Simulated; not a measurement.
# Al2O3 (R-3c): F_O, q = −1, part 2 of 2

Wanted: the geometry of F_O at charge −1 in Al2O3 (R-3c), and the states that it brings. We take a cell of 80 host atoms with 1 O taken out and 1 F put in.

Plane-wave PAW DFT, PBE; relaxation and single points of a defect supercell at fixed charge in a uniform background.

So far: The structure; Relaxation, PBE.

## 3. Single point

Level of this step: plane-wave PAW DFT, PBE; single point of a charged defect supercell on the structure relaxed with PBE; PAW set soft_1.

This run also reports how far each state near the gap is spread.

File qm1.point/input.yaml:

```yaml
crystal:
  checkpoint: "../qm1.relax_smeared.run"
  host: checkpoint
total_charge: -1
basis:
  ecutwfc: 420
  xc_grid: 2
hamiltonian:
  xc: pbe
  pseudopotentials: { kind: paw, paw: { folder: soft_1 } }
kpoints:
  mp_grid: { grid: [1, 1, 1] }
scf:
  occupations: { method: fermi_dirac, width: 0.01 }
  max_iter: 80
output:
  forces: true
  eigenvalues: true
  charged_corrections:
    epsilon: [3.29, 3.29, 3.26]
    static_epsilon: [9.66, 9.66, 11.75]
    defect_position: [0.625, 0.278075, 0.471925]
  eigenstates: { localisation: true }
  populations: true
  band_densities: [{ bands: [v1, v1] }, { bands: [c1, c1] }]
  write_density: true
  write_potential: true
  volumetric_format: npy
checkpoint:
  read: "../qm1.relax_smeared.run"
  write: "../qm1.point.run"
  compress: false
  write_wavefunctions: false
  write_every: 100000
```

Started as:

```bash
$ dft run input.yaml --threads 4 --pin off --max-ram 7536MiB --backend cpu --events-out ev --progress --plain --runs-dir out
```

Numbers of over 12 decimals in the logs are rounded to 6 here.

The program printed:

```text
[...]
Warning: the atoms were moved onto the symmetric positions of the space group found under crystal.symmetry.tolerance 1.0e-5 (fractional; [...]
Warning: checkpoint.read: the run can stay near the saved state's solution: 66 site(s) moved relative to the saved geometry (max |Δs| = 3.739e-6 fractional); [...]
crystal.checkpoint: the structure is that of <dir>, a `relax` run, at its step 5: its result, under pbe at a charge of -1 e; 80 atoms read, 0 with a starting moment; crystal.structure_sha256 for this input is
[...]
Crystal: 80 atoms, lattice volume = 700.532 Å³
Basis set: ecut = 420 eV, 13721 PW (Γ), exchange–correlation on 144×144×144 points (8 copies of the dense FFT grid, shifted against one another)
Bands: 273, of which v1, the nominal top of the filled ones, is band 193 counted from 1 (192 counted from 0)
Symmetry: 2 space group operations
[...]
k-points: 1
[...]
iter 1 solved again at ethr=4.87e-8 eV; its pass at ethr=3.10e-3 eV (dr2=1.88e-4 eV) is discarded
SCF iter   1: F=—  HF=-44781.162204 eV  |F-HF|=—  |Δ(HF+E_count)|=         —  Δρ=1.37e-6  dr2=9.83e-9  ethr=4.87e-8  ⟨swp⟩=9.0  Hψ=2574  notcnv=0  defer=17
eigensolver tolerance schedule: the retry pair's looser diagonalisation over-reported the residual by 19116.94 of it (diagonalisation noise at 0.43 of the residual, at the tolerance the schedule requests for it); [...]
[...]
SCF iter   2: F=—  HF=-44781.162749 eV  |F-HF|=—  |Δ(HF+E_count)|=   5.45e-4  Δρ=7.80e-7  dr2=3.37e-9  ethr=2.55e-12  ⟨swp⟩=21.0  Hψ=2097  notcnv=0
SCF iter   3: F=-44781.162749 eV  HF=-44781.162749 eV  |F-HF|=3.71e-10  |Δ(HF+E_count)|=  1.46e-11  Δρ=3.75e-7  dr2=9.86e-10  ethr=1.00e-12  ⟨swp⟩=4.0  Hψ=1270  notcnv=0
SCF 1 converged in 3 iterations: F = -44781.162749 eV  dr2 = 9.86e-10
[...]
SCF converged after 3 iterations
Free energy (F): -44781.162749 eV
[...]
Internal energy: -44781.162749 eV  (E = F + TS)
E sigma→0 (E₀):  -44781.162749 eV
Fermi energy:    14.151685 eV
[...]
--- Forces (eV/Å), atoms counted from 1 ---
  atom   1  Al    -0.00026050     0.00066213    -0.00001389
  atom   2  Al     0.00144514    -0.00012185     0.00063699
  [... 13 atoms left out ...]
  atom  16  O     -0.00006340     0.00070571    -0.00003795
  [... 1 atom left out ...]
  atom  18  O      0.00056956     0.00047769     0.00113934
  [... 22 atoms left out ...]
  atom  41  Al    -0.00061704    -0.00131246    -0.00063699
  [... 7 atoms left out ...]
  atom  49  F     -0.00148636     0.00257446     0.00000000
  [... 3 atoms left out ...]
  atom  53  Al     0.00040580    -0.00006978    -0.00007510
  atom  54  Al    -0.00014247    -0.00038632     0.00007510
  [... 2 atoms left out ...]
  atom  57  O      0.00030510    -0.00051584     0.00012481
  atom  58  O     -0.00069847    -0.00025441    -0.00113934
  [... 21 atoms left out ...]
  atom  80  O     -0.00057946     0.00040776     0.00003795
  max |Σ_I F_I| component: 5.40e-6 eV/Å
[...]
F Makov-Payne    = n/a  (the rows are of the electrons' constant alone; dft place-levels tells what screens the charge)
[...]
--- Band table (eV) ---
[...]
--- Löwdin populations: 80 sites ---
  site symbol       q [e]
     0     Al      1.7570
     1     Al      1.7490
  [... 13 atoms left out ...]
    15      O      6.7932
  [... 1 atom left out ...]
    17      O      6.7934
  [... 22 atoms left out ...]
    40     Al      1.7490
  [... 7 atoms left out ...]
    48      F      7.4083
  [... 3 atoms left out ...]
    52     Al      1.7496
    53     Al      1.7496
  [... 2 atoms left out ...]
    56      O      6.7980
    57      O      6.7934
  [... 21 atoms left out ...]
    79      O      6.7932
  spilling = 0.007502 (of n_electrons = 386.000000)
--- Band densities, each state counted as filled ---
  window                                       electrons  max residual (eV)  cut levels
  bands: [v1, v1]                               2.000000             1.8e-9           0
  bands: [c1, c1]                               2.000000             1.3e-4           0
```

It took 14 s on 4 threads of Arm Neoverse N1, shared host; peak memory 0.92 GiB.

The column dr2 measures how far the density is from self-consistency, as an energy; F and HF (Harris–Foulkes) agree once it is small.

From eigenstates.tsv, first k-point; energies on the run's zero. The participation number counts the atoms that a state is spread over, of 80; bands count from 0.

| spin | band | energy (eV) | occupation | participation | largest share on | share |
| --- | --- | --- | --- | --- | --- | --- |
| both | 187 | 7.111 | 2.00 | 26.9 | O79 | 0.09 |
| both | 188 | 7.115 | 2.00 | 23.9 | O36 | 0.10 |
| both | 189 | 7.275 | 2.00 | 48.4 | O36 | 0.03 |
| both | 190 | 7.281 | 2.00 | 47.3 | O39 | 0.03 |
| both | 191 | 7.316 | 2.00 | 48.1 | O19 | 0.03 |
| both | 192 | 13.019 | 2.00 | 76.1 | F49 | 0.03 |
| both | 193 | 15.284 | 0.00 | 29.7 | F49 | 0.12 |
| both | 194 | 15.594 | 0.00 | 61.2 | Al53 | 0.03 |
| both | 195 | 15.913 | 0.00 | 64.4 | F49 | 0.04 |
| both | 196 | 16.218 | 0.00 | 55.3 | Al53 | 0.05 |
| both | 197 | 16.276 | 0.00 | 53.4 | O16 | 0.04 |

Under PBE at the zone centre alone, the highest filled state is spread over 76 of 80 atoms, and the lowest empty one, 2.27 eV above it, is spread over 30 of 80 atoms.

Löwdin populations of the atoms near the centre, and their excess over far atoms of the same element, which can also hold differences between inequivalent host sites (the log counts sites from 0):

| atom | distance from the centre (Å) | electrons | excess |
| --- | --- | --- | --- |
| F49 | 0.15 | 7.408 | - |
| Al41 | 2.02 | 1.749 | -0.009 |
| Al2 | 2.02 | 1.749 | -0.009 |
| Al54 | 2.11 | 1.750 | -0.008 |
| Al53 | 2.11 | 1.750 | -0.008 |
| O16 | 2.51 | 6.793 | -0.003 |
| O80 | 2.51 | 6.793 | -0.003 |
| O58 | 2.63 | 6.793 | -0.003 |

Smooth density of the highest filled band in the bc plane at fractional x = 0.625, through the centre, with atoms of Al and F and O within 0.45 Å of it.

Values in units of 1e-2 Å⁻³, 13 rows by 16 columns, each cell a mean:
```
0.0 0.1 0.2 0.2 1.9 0.9 0.1 0.1 0.1 0.1 0.2 0.2 2.2 1.1 0.1 0.1
0.1 0.0 0.1 0.2 0.1 0.1 0.1 0.2 0.1 0.0 0.1 0.2 0.1 0.1 0.1 0.2
0.2 0.2 0.3 0.4 0.2 0.2 0.3 0.2 0.2 0.2 0.3 0.3 0.2 0.2 0.3 0.3
0.1 0.3 0.4 0.4 0.1 0.1 0.1 0.2 0.1 0.2 0.3 0.3 0.1 0.0 0.1 0.2
0.3 0.5 1.0 1.2 0.7 0.1 0.1 0.3 0.3 0.3 0.3 0.3 0.2 0.1 0.1 0.3
0.4 1.0 1.2 0.6 0.6 0.5 0.3 0.3 0.3 0.3 0.2 0.1 0.2 0.2 0.2 0.4
0.2 0.5 1.1 0.4 4.0 0.9 0.3 0.2 0.2 0.3 0.3 0.3 2.0 0.5 0.2 0.2
0.1 0.1 0.4 0.4 1.2 1.0 0.2 0.3 0.0 0.1 0.2 0.2 0.6 0.5 0.1 0.2
0.2 0.1 0.1 0.3 0.3 0.2 0.4 0.4 0.2 0.1 0.2 0.3 0.2 0.1 0.2 0.3
0.2 0.3 0.3 0.3 0.1 0.1 0.3 0.3 0.2 0.3 0.3 0.3 0.1 0.1 0.2 0.2
0.2 0.2 0.3 0.3 0.2 0.0 0.1 0.2 0.2 0.2 0.3 0.3 0.2 0.0 0.1 0.2
0.3 0.3 0.3 0.2 0.3 0.2 0.1 0.3 0.3 0.4 0.3 0.2 0.3 0.2 0.1 0.3
0.3 0.3 0.2 0.3 0.7 0.2 0.2 0.3 0.3 0.3 0.2 0.2 0.7 0.1 0.2 0.3
```
Columns run along b (10.4 Å), rows up along c (10.4 Å). Atoms in or near the plane, at fractional coordinates: Al at (0.07, 0.08), Al at (0.18, 0.18), F at (0.29, 0.46), Al at (0.06, 0.58), Al at (0.17, 0.69), O at (0.28, 0.97), Al at (0.57, 0.07), Al at (0.68, 0.18), O at (0.78, 0.47), Al at (0.57, 0.57), Al at (0.67, 0.68), O at (0.78, 0.97).

Smooth density of the lowest empty band in the bc plane at fractional x = 0.625, through the centre, with atoms of Al and F and O within 0.45 Å of it.

Ten steps, logarithmic in the rise over the least value, from '0' (0.00 Å⁻³) to '9' (0.34 Å⁻³), each cell a mean:
```
00000013420000000000002310000
00000001220000000000002320000
00000000000010000000000000000
00000000000011000000000000000
00000000000011100000000000000
00000000000001111100000000000
00122100000000011110000000000
01244442100000011111000000000
12456665410000011221100000000
12566666531000001121100000000
02466533333100000110000000000
00356436632210000000023200000
00145438972220000000024310000
00013424763121000000002210000
00000222221232100000000000000
00000012222333200000000000110
00000000122333210000000001111
00000000001122100000000000111
11111000000000000000000000001
11111100000000000000000000000
11122110000000000000000000000
01121100000000000011000000000
00011000000000000000000000000
00000013310000000000000100000
```
Columns run along b (10.4 Å), rows up along c (10.4 Å). Atoms in or near the plane, at fractional coordinates: Al at (0.07, 0.08), Al at (0.18, 0.18), F at (0.29, 0.46), Al at (0.06, 0.58), Al at (0.17, 0.69), O at (0.28, 0.97), Al at (0.57, 0.07), Al at (0.68, 0.18), O at (0.78, 0.47), Al at (0.57, 0.57), Al at (0.67, 0.68), O at (0.78, 0.97).

Electrostatic potential energy in the bc plane at fractional x = 0.625, through the centre, with atoms of Al and F and O within 0.45 Å of it. With pseudopotentials it is smooth inside the atoms' cores, unlike the true potential.

Ten even steps from '0' (-25 eV) to '9' (13 eV), each cell a mean:
```
87656840007999986557710039999
98888995105999988888972018999
99899999868999998899999768999
99888999999999999899999999999
99866789999999998777899999999
99755558999999998655579999999
99855755789999998656657889999
88875565677898888866765788987
56787555688987556776555789875
56578877789986465578766899974
57557887899998567658756899986
65546851269999755557500389998
87667860005999986557710039999
98788995001899998888972018999
98889999744899998899999778999
99989999999999999999999999999
99877899999999999877899999999
99754568999999998655579999999
99855755889999998756657889999
88875675688998888865765788988
55787555589987556776555789975
56568876789986465578766799985
57756865799998567658756899996
65555720169999755557500389998
```
Columns run along b (10.4 Å; values clipped at the 3rd and 97th percentile), rows up along c (10.4 Å). Atoms in or near the plane, at fractional coordinates: Al at (0.07, 0.08), Al at (0.18, 0.18), F at (0.29, 0.46), Al at (0.06, 0.58), Al at (0.17, 0.69), O at (0.28, 0.97), Al at (0.57, 0.07), Al at (0.68, 0.18), O at (0.78, 0.47), Al at (0.57, 0.57), Al at (0.67, 0.68), O at (0.78, 0.97).

From the caveats of place-levels on the PBE run of this state at the zone centre alone, each cut to its opening words:

- charge −1: it parts from the run at its places by a charge that spreads by about 3.1 Å along one vector (1.4 Å or more is wide), by its potential at epsilon [3.29, 3.29, [...]
- charge −1: its only k-point is the zone centre, where a defect's energies can be off by tenths of an eV or more

## 4. What came out

```json
{
 "charge": "−1",
 "total moment": "none, the run has no spin polarisation",
 "energy gained in the first finished relaxation of this state as set up": "2.37 eV, from the randomly displaced start",
 "largest displacement from the ideal sites": "0.15 Å",
 "neighbours of F49": "Al 1.95, Al 1.95, Al 2.22, Al 2.22, O 2.64, O 2.64, O 2.66, O 2.66, O 2.67, O 2.67 Å",
 "move of F49 off its site": "0.15 Å",
 "highest filled state at the first k-point": "spread over 76 of 80 atoms",
 "lowest empty state at the first k-point": "2.27 eV above it, spread over 30 of 80 atoms"
}
```

In words: At charge −1 the cell relaxes by 2.37 eV from its start (a figure that depends in part on that start) in its first finished relaxation; after the last one (PBE) atoms stand up to 0.15 Å from the ideal sites; at the first k-point the highest filled state is spread over 76 of 80 atoms and the lowest empty one lies 2.27 eV above it. place-levels (PBE) holds charge −1 at 0 μB. The energy fell by 2.369 eV from the randomly displaced start; against the sites as typed, F49 ends farthest off, by 0.15 Å, once the mean shift is taken out. Against a neutral run at the same places, place-levels reads the difference in charge as wide (3.07 Å where it is widest against the cell, wide from 1.37 Å); the carrier so read can be that of either run. Limits: sampling at the zone centre alone can move energies of charged and open-shell states by tenths of an eV or more in cells of this size; PBE makes the gap too small and tends to spread out bound carriers.

[Logs are printed without paths, hosts, clocks, repeated set-up lines and the standing remarks that a program may print on its own settings, such as how far it seeks lower states.]

[Hosts, paths, dates, database ids (printed as entryN), source tags and the programs' standing remarks are cut or masked in the printed files.]

[A defect's name tells the site on which it was built; relaxed atoms can leave that site.]

[For some hosts the program warned that the k-mesh of the response run may be too coarse for force constants and the static dielectric constant; such warnings are not shown here.]
